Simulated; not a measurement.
## B2O3 (Cmc2_1):V_O (site 1), thermodynamic levels from a 40-atom cell

Charge states of V_O (site 1) in B2O3 (Cmc2_1), set against the band edges. Model: a cell of 40 host atoms with 1 O taken out.

Main program and level: unnamed code; place-levels on PBE0 form with 0.329 exact exchange runs: charge-transition levels and formation energies with image-charge correction and potential alignment at the atomic sites.

## Step 1: The structure

The cell holds 39 atoms: 16 B and 23 O. Cell: a = 6.203 Å, b = 8.851 Å, c = 9.090 Å, α = 40.4°, β = 67.7°, γ = 71.9°. It derives from B2O3 (space group Cmc2_1). Nearest the centre at fractional (0.622, 0.378, 0.622): B8 at 1.38 Å, B10 at 1.38 Å, O30 at 2.37 Å, O35 at 2.37 Å, O34 at 2.41 Å, O28 at 2.41 Å, O25 at 2.44 Å, O37 at 2.44 Å.

Known beforehand: the electronic dielectric constant, (3.12, 2.97, 3.02), and the static one, (6.32, 6.24, 6.26), from a response run on this crystal (DFPT, PBEsol) at that run's own cell.

The cell's shortest repeat is 6.2 Å.

## Step 2: Charge states

Levels follow from differences of total energies between charge states.

The cell holds 1 electron fewer than the neutral one, with a uniform background that keeps it neutral on the whole. The electron count is odd, so at least one spin is unpaired; this run locks the moment at 1 μB.

One of the inputs; charge, spin and start change from state to state.

qp1_M1.ideal/input.yaml reads:

```yaml
crystal:
  lattice:
    - [0.0, -4.62425029, -4.13440522]
    - [7.82613652, 0.0, -4.13440522]
    - [7.82613652, -4.62425029, 0.0]
  atoms:
    - { symbol: B, position: [0.05418, 0.378129, 0.287008] }
    - { symbol: B, position: [0.05418, 0.378129, 0.787008] }
    - { symbol: B, position: [0.55418, 0.878129, 0.287008] }
    - { symbol: B, position: [0.55418, 0.878129, 0.787008] }
    - { symbol: B, position: [0.128129, 0.80418, 0.030683] }
    - { symbol: B, position: [0.128129, 0.80418, 0.530683] }
    - { symbol: B, position: [0.628129, 0.30418, 0.030683] }
    - { symbol: B, position: [0.628129, 0.30418, 0.530683] }
    - { symbol: B, position: [0.462992, 0.469317, 0.19582] }
    - { symbol: B, position: [0.462992, 0.469317, 0.69582] }
    - { symbol: B, position: [0.962992, 0.969317, 0.19582] }
    - { symbol: B, position: [0.962992, 0.969317, 0.69582] }
    - { symbol: B, position: [0.219317, 0.212992, 0.121871] }
    - { symbol: B, position: [0.219317, 0.212992, 0.621871] }
    - { symbol: B, position: [0.719317, 0.712992, 0.121871] }
    - { symbol: B, position: [0.719317, 0.712992, 0.621871] }
    - { symbol: O, position: [0.127588, 0.372402, 0.127598] }
    - { symbol: O, position: [0.127588, 0.372402, 0.627598] }
    - { symbol: O, position: [0.627588, 0.872402, 0.127598] }
    - { symbol: O, position: [0.627588, 0.872402, 0.627598] }
    - { symbol: O, position: [0.122402, 0.877588, 0.122412] }
    - { symbol: O, position: [0.122402, 0.877588, 0.622412] }
    - { symbol: O, position: [0.622402, 0.377588, 0.122412] }
    - { symbol: O, position: [0.622402, 0.377588, 0.622412] }
    - { symbol: O, position: [0.460547, 0.120849, 0.169746] }
    - { symbol: O, position: [0.460547, 0.120849, 0.669746] }
    - { symbol: O, position: [0.960547, 0.620849, 0.169746] }
    - { symbol: O, position: [0.960547, 0.620849, 0.669746] }
    - { symbol: O, position: [0.370849, 0.710547, 0.498859] }
    - { symbol: O, position: [0.370849, 0.710547, 0.998859] }
    - { symbol: O, position: [0.870849, 0.210547, 0.498859] }
    - { symbol: O, position: [0.870849, 0.210547, 0.998859] }
    - { symbol: O, position: [0.080254, 0.001141, 0.289453] }
    - { symbol: O, position: [0.080254, 0.001141, 0.789453] }
    - { symbol: O, position: [0.580254, 0.501141, 0.289453] }
    - { symbol: O, position: [0.580254, 0.501141, 0.789453] }
    - { symbol: O, position: [0.251141, 0.330254, 0.379151] }
    - { symbol: O, position: [0.251141, 0.330254, 0.879151] }
    - { symbol: O, position: [0.751141, 0.830254, 0.379151] }
    - { symbol: O, position: [0.751141, 0.830254, 0.879151] }
  supercell: [1, 1, 1]
  defects: [{ vacancy: 23 }]
total_charge: 1
basis:
  ecutwfc: 420
  xc_grid: 2
hamiltonian:
  xc: pbesol
kpoints:
  mp_grid: { grid: [1, 1, 1] }
magnetization:
  spin_polarized: true
  initial_magnetization: 1
  spin_locking: { lock_magnetization: hard }
scf:
  occupations: { method: fermi_dirac, width: 0.01 }
  max_iter: 100
output:
  forces: true
  charged_corrections:
    epsilon: [3.12, 2.97, 3.02]
    static_epsilon: [6.32, 6.24, 6.26]
    defect_position: [0.622402, 0.377588, 0.622412]
  eigenvalues: true
checkpoint:
  write: "../qp1_M1.ideal.run"
  compress: false
  write_wavefunctions: false
  write_every: 100000
```

Run with:

```sh
dft run input.yaml --threads 4 --pin off --max-ram 9420MiB --backend cpu --events-out ev --progress --plain --runs-dir out
```

Exact exchange opens the gap and lessens the self-interaction that spreads bound carriers; this run is a single point, since a relaxation would cost many times more.

The run of this state that the levels use, under PBE0 form with 0.329 exact exchange:

qp1_M1.hyb/input.yaml reads:

```yaml
crystal:
  checkpoint: "../qp1_M1.relax.run"
  host: checkpoint
total_charge: 1
basis:
  ecutwfc: 420
  xc_grid: 2
hamiltonian:
  xc: { preset: pbe0, exx: 0.329 }
kpoints:
  mp_grid: { grid: [1, 1, 1] }
magnetization:
  spin_polarized: true
  initial_magnetization: 1
  spin_locking: { lock_magnetization: hard }
scf:
  occupations: { method: fixed }
  max_iter: 100
output:
  forces: true
  charged_corrections:
    epsilon: [3.12, 2.97, 3.02]
    static_epsilon: [6.32, 6.24, 6.26]
    defect_position: [0.622402, 0.377588, 0.622412]
  eigenvalues: true
  eigenstates: { localisation: true }
  populations: true
  efg: {}
  write_density: true
  write_potential: true
  volumetric_format: npy
checkpoint:
  read: "../qp1_M1.relax.run"
  write: "../qp1_M1.hyb.run"
  compress: false
  write_wavefunctions: false
  write_every: 100000
```

First single points under PBEsol at the zone centre alone; times on 4 threads of Arm Neoverse V1, shared host:

| charge | moment (μB) | occupations | outcome | time |
| --- | --- | --- | --- | --- |
| 0 | 0 | fermi-dirac | converged | 4.5 s |
| +1 | 1 | fermi-dirac | converged | 3.6 s |
| +2 | 0 | fermi-dirac | converged | 1.7 s |

Relaxations under PBEsol at the zone centre alone; times on 4 threads of Arm Neoverse V1, shared host:

| charge | moment (μB) | occupations | outcome | steps | largest displacement against the far atoms (Å) | time |
| --- | --- | --- | --- | --- | --- | --- |
| 0 | 0 | fixed | converged | 6 | 0.23 | 6.3 s |
| +1 | 1 | fixed | converged | 6 | 0.18 | 12 s |
| +2 | 0 | fixed | converged | 8 | 0.56 | 8.6 s |

Single points under PBE0 form with 0.329 exact exchange at the zone centre alone; times on 4 threads of Arm Neoverse V1, shared host:

| charge | moment (μB) | occupations | outcome | time |
| --- | --- | --- | --- | --- |
| 0 | 0 | fixed | converged | 14 s |
| +1 | 1 | fixed | converged | 39 s |
| +2 | 0 | fixed | converged | 14 s |

Distances (Å) from the ideal centre to the nearest atoms after relaxation with PBEsol:

| charge | moment (μB) | 1. | 2. | 3. | 4. | 5. | 6. |
| --- | --- | --- | --- | --- | --- | --- | --- |
| 0 | 0 | B 1.17 | B 1.19 | O 2.19 | O 2.20 | O 2.36 | O 2.37 |
| +1 | 1 | B 1.55 | B 1.56 | O 2.28 | O 2.29 | O 2.40 | O 2.40 |
| +2 | 0 | B 1.94 | B 1.94 | O 2.33 | O 2.33 | O 2.41 | O 2.41 |

## Step 3: place-levels, PBEsol, the zone centre alone

levels.relax.yaml reads:

```yaml
host:
  run: host.relax.run
states: [q0.relax.run, qp1_M1.relax.run, qp2.relax.run]
chemical_potentials:
  O:
    energy: -558.282649
    dataset: "<sha256 of the dataset>"
```

Run with:

```sh
dft place-levels levels.relax.yaml -- --threads 4 --pin off --max-ram 9420MiB
```

Numbers of over 12 decimals in the logs are rounded to 6 here.

The program printed:

```text
(+2/+1) 2.892 eV above the valence edge, 5.513 eV under the conduction edge; not on the lower envelope
(+1/0) 1.845 eV above the valence edge, 6.560 eV under the conduction edge; not on the lower envelope
(+2/0) 2.368 eV above the valence edge, 6.037 eV under the conduction edge: charges between them are lowest nowhere
formation energy of charge +2: +1.271 eV with the Fermi level at the valence edge
formation energy of charge +1: +4.162 eV with the Fermi level at the valence edge
formation energy of charge 0: +6.007 eV with the Fermi level at the valence edge
  edges by pbesol, gap 8.405 eV; the host is sampled to repeats of 6.20 Å
[... the lines on each state left out ...]
```

It took 0.09 s on 4 threads of Arm Neoverse V1, shared host.

Under PBEsol the gap is 8.41 eV, (+2/+1) 2.89, (+1/0) 1.84 eV; the steps are inverted, so the lowest state changes at (+2/0) 2.37 eV.

## Step 4: Placing the levels, PBEsol, one point at (¼, ¼, ¼)

The energy is taken again at one point at (¼, ¼, ¼), on the same structure.

qp1_M1.quarter/input.yaml, as its differences from qp1_M1.hyb/input.yaml of step 2:

```diff
@@ -8,5 +8,5 @@
 hamiltonian:
-  xc: { preset: pbe0, exx: 0.329 }
+  xc: pbesol
 kpoints:
-  mp_grid: { grid: [1, 1, 1] }
+  mp_grid: { grid: [1, 1, 1], shift: [0.25, 0.25, 0.25] }
 magnetization:
@@ -33,3 +33,3 @@
   read: "../qp1_M1.relax.run"
-  write: "../qp1_M1.hyb.run"
+  write: "../qp1_M1.quarter.run"
   compress: false
```

Wall time 9.3 s (4 threads); peak memory 0.75 GiB; 35 s of CPU time.

levels.quarter.yaml reads:

```yaml
host:
  run: host.quarter.run
states: [q0.quarter.run, qp1_M1.quarter.run, qp2.quarter.run]
geometry_from:
  q0.quarter.run: q0.relax.run
  qp1_M1.quarter.run: qp1_M1.relax.run
  qp2.quarter.run: qp2.relax.run
  host.quarter.run: host.relax.run
chemical_potentials:
  O:
    energy: -558.282649
    dataset: "<sha256 of the dataset>"
```

Run with:

```sh
dft place-levels levels.quarter.yaml -- --threads 4 --pin off --max-ram 9420MiB
```

The program printed:

```text
[...]
formation energy of charge +2: +1.317 eV with the Fermi level at the valence edge
formation energy of charge +1: +4.262 eV with the Fermi level at the valence edge
formation energy of charge 0: +6.160 eV with the Fermi level at the valence edge
  edges by pbesol, gap 8.413 eV; the host is sampled to repeats of 6.20 Å
[... the lines on each state left out ...]
```

Elapsed: 0.16 s, on 4 threads.

Under PBEsol the gap is 8.41 eV, (+2/+1) 2.95, (+1/0) 1.90 eV; the steps are inverted, so the lowest state changes at (+2/0) 2.42 eV; the stage before (PBEsol, at other k-points) gave a gap of 8.41 eV and levels within 0.05 eV of these.

## Step 5: Levels against the band edges, PBEsol, a 2×2×2 shifted mesh

The energy is taken again at a 2×2×2 shifted mesh, on the same structure.

qp1_M1.mesh/input.yaml reads:

```yaml
crystal:
  checkpoint: "../qp1_M1.relax.run"
  host: checkpoint
total_charge: 1
basis:
  ecutwfc: 420
  xc_grid: 2
hamiltonian:
  xc: pbesol
kpoints:
  mp_grid: { grid: [2, 2, 2], shift: [0.5, 0.5, 0.5] }
magnetization:
  spin_polarized: true
  initial_magnetization: 1
  spin_locking: { lock_magnetization: hard }
scf:
  occupations: { method: fixed }
  max_iter: 100
output:
  forces: true
  charged_corrections:
    epsilon: [3.12, 2.97, 3.02]
    static_epsilon: [6.32, 6.24, 6.26]
    defect_position: [0.622402, 0.377588, 0.622412]
  eigenvalues: true
checkpoint:
  read: "../qp1_M1.relax.run"
  write: "../qp1_M1.mesh.run"
  compress: false
  write_wavefunctions: false
  write_every: 100000
```

The job ended after 16 s (4 threads; peak memory 1.1 GiB).

levels.mesh.yaml reads:

```yaml
host:
  run: host.mesh.run
states: [q0.mesh.run, qp1_M1.mesh.run, qp2.mesh.run]
geometry_from:
  q0.mesh.run: q0.relax.run
  qp1_M1.mesh.run: qp1_M1.relax.run
  qp2.mesh.run: qp2.relax.run
  host.mesh.run: host.relax.run
chemical_potentials:
  O:
    energy: -558.282649
    dataset: "<sha256 of the dataset>"
```

Run with:

```sh
dft place-levels levels.mesh.yaml -- --threads 4 --pin off --max-ram 9420MiB
```

The program printed:

```text
[...]
formation energy of charge +2: +1.324 eV with the Fermi level at the valence edge
formation energy of charge +1: +4.342 eV with the Fermi level at the valence edge
formation energy of charge 0: +6.297 eV with the Fermi level at the valence edge
  edges by pbesol, gap 8.419 eV; the host is sampled to repeats of 12.41 Å
[... the lines on each state left out ...]
```

Elapsed: 0.16 s, on 4 threads.

Under PBEsol the gap is 8.42 eV, (+2/+1) 3.02, (+1/0) 1.95 eV; the steps are inverted, so the lowest state changes at (+2/0) 2.49 eV; the stage before (PBEsol, at other k-points) gave a gap of 8.41 eV and levels within 0.07 eV of these.

## Step 6: A changed set-up

In this try the input is made faulty on purpose, to show what that does.

A choice is tested by changing it alone.

levels.mesh.try.yaml is levels.mesh.yaml with these lines changed:

```diff
+epsilon: 1.0001
+static_epsilon: 1.0001
```

Run with:

```sh
dft place-levels levels.mesh.try.yaml -- --threads 4 --pin off --max-ram 9420MiB
```

The program printed:

```text
(+2/+1) 1.643 eV beneath the valence edge (-2.037 eV without the band-filling correction), in the valence band
(+1/0) 0.263 eV above the valence edge, 8.156 eV under the conduction edge
formation energy of charge +2: +7.677 eV with the Fermi level at the valence edge
formation energy of charge +1: +6.034 eV with the Fermi level at the valence edge
formation energy of charge 0: +6.297 eV with the Fermi level at the valence edge
  edges by pbesol, gap 8.419 eV; the host is sampled to repeats of 12.41 Å
[... the lines on each state left out ...]
```

It took 0.15 s on 4 threads of Arm Neoverse V1, shared host.

The change: no screening of the image charge.

Levels in eV above the valence top; the changed ones are not the defect's:

|  | gap (eV) | (+2/+1) | (+1/0) |
| --- | --- | --- | --- |
| changed | 8.42 | -1.64 | 0.26 |
| as set up | 8.42 | 3.02 | 1.95 |

The largest shift is 4.66 eV, band-filling terms included.

## Step 7: Placing the levels, PBEsol, a 2×2×2 Γ-centred mesh

The energy is taken again at a 2×2×2 Γ-centred mesh, on the same structure.

qp1_M1.mesh0/input.yaml, as its differences from qp1_M1.mesh/input.yaml of step 5:

```diff
@@ -10,3 +10,3 @@
 kpoints:
-  mp_grid: { grid: [2, 2, 2], shift: [0.5, 0.5, 0.5] }
+  mp_grid: { grid: [2, 2, 2] }
 magnetization:
@@ -27,3 +27,3 @@
   read: "../qp1_M1.relax.run"
-  write: "../qp1_M1.mesh.run"
+  write: "../qp1_M1.mesh0.run"
   compress: false
```

The job ended after 14 s (4 threads; peak memory 1.4 GiB; 54 s of CPU time).

levels.mesh0.yaml reads:

```yaml
host:
  run: host.mesh0.run
states: [q0.mesh0.run, qp1_M1.mesh0.run, qp2.mesh0.run]
geometry_from:
  q0.mesh0.run: q0.relax.run
  qp1_M1.mesh0.run: qp1_M1.relax.run
  qp2.mesh0.run: qp2.relax.run
  host.mesh0.run: host.relax.run
chemical_potentials:
  O:
    energy: -558.282649
    dataset: "<sha256 of the dataset>"
```

Run with:

```sh
dft place-levels levels.mesh0.yaml -- --threads 4 --pin off --max-ram 9420MiB
```

The program printed:

```text
[...]
formation energy of charge +2: +1.324 eV with the Fermi level at the valence edge
formation energy of charge +1: +4.342 eV with the Fermi level at the valence edge
formation energy of charge 0: +6.297 eV with the Fermi level at the valence edge
  edges by pbesol, gap 8.419 eV; the host is sampled to repeats of 12.41 Å
[... the lines on each state left out ...]
```

Wall time 0.16 s (4 threads).

Under PBEsol the gap is 8.42 eV, (+2/+1) 3.02, (+1/0) 1.95 eV; the steps are inverted, so the lowest state changes at (+2/0) 2.49 eV.

## Step 8: Levels against the band edges, PBEsol, a 3×3×3 Γ-centred mesh

The energy is taken again at a 3×3×3 Γ-centred mesh, on the same structure.

qp1_M1.mesh3/input.yaml, as its differences from qp1_M1.mesh0/input.yaml of step 7:

```diff
@@ -10,3 +10,3 @@
 kpoints:
-  mp_grid: { grid: [2, 2, 2] }
+  mp_grid: { grid: [3, 3, 3] }
 magnetization:
@@ -27,3 +27,3 @@
   read: "../qp1_M1.relax.run"
-  write: "../qp1_M1.mesh0.run"
+  write: "../qp1_M1.mesh3.run"
   compress: false
```

Elapsed: 51 s, on 4 threads; peak memory 1.5 GiB; 3.3 min of CPU time.

levels.mesh3.yaml reads:

```yaml
host:
  run: host.mesh3.run
states: [q0.mesh3.run, qp1_M1.mesh3.run, qp2.mesh3.run]
geometry_from:
  q0.mesh3.run: q0.relax.run
  qp1_M1.mesh3.run: qp1_M1.relax.run
  qp2.mesh3.run: qp2.relax.run
  host.mesh3.run: host.relax.run
chemical_potentials:
  O:
    energy: -558.282649
    dataset: "<sha256 of the dataset>"
```

Run with:

```sh
dft place-levels levels.mesh3.yaml -- --threads 4 --pin off --max-ram 9420MiB
```

The program printed:

```text
[...]
formation energy of charge +2: +1.324 eV with the Fermi level at the valence edge
formation energy of charge +1: +4.342 eV with the Fermi level at the valence edge
formation energy of charge 0: +6.296 eV with the Fermi level at the valence edge
  edges by pbesol, gap 8.419 eV; the host is sampled to repeats of 18.61 Å
[... the lines on each state left out ...]
```

Wall time 0.17 s (4 threads).

Under PBEsol the gap is 8.42 eV, (+2/+1) 3.02, (+1/0) 1.95 eV; the steps are inverted, so the lowest state changes at (+2/0) 2.49 eV; the stage before (PBEsol, at other k-points) gave a gap of 8.42 eV and levels within 0.00 eV of these.

(Continued in part 2 of 2.)

[Logs are printed without paths, hosts, clocks, repeated set-up lines and the standing remarks that a program may print on its own settings, such as how far it seeks lower states.]

[Hosts, paths, dates, database ids (printed as entryN), source tags and the programs' standing remarks are cut or masked in the printed files.]

[Where a table of states has a column of steps, it counts the stored structures, which are thinned; the runs took as many ionic steps or more.]

[A defect's name tells the site on which it was built; relaxed atoms can leave that site.]

[For some hosts the program warned that the k-mesh of the response run may be too coarse for force constants and the static dielectric constant; such warnings are not shown here.]
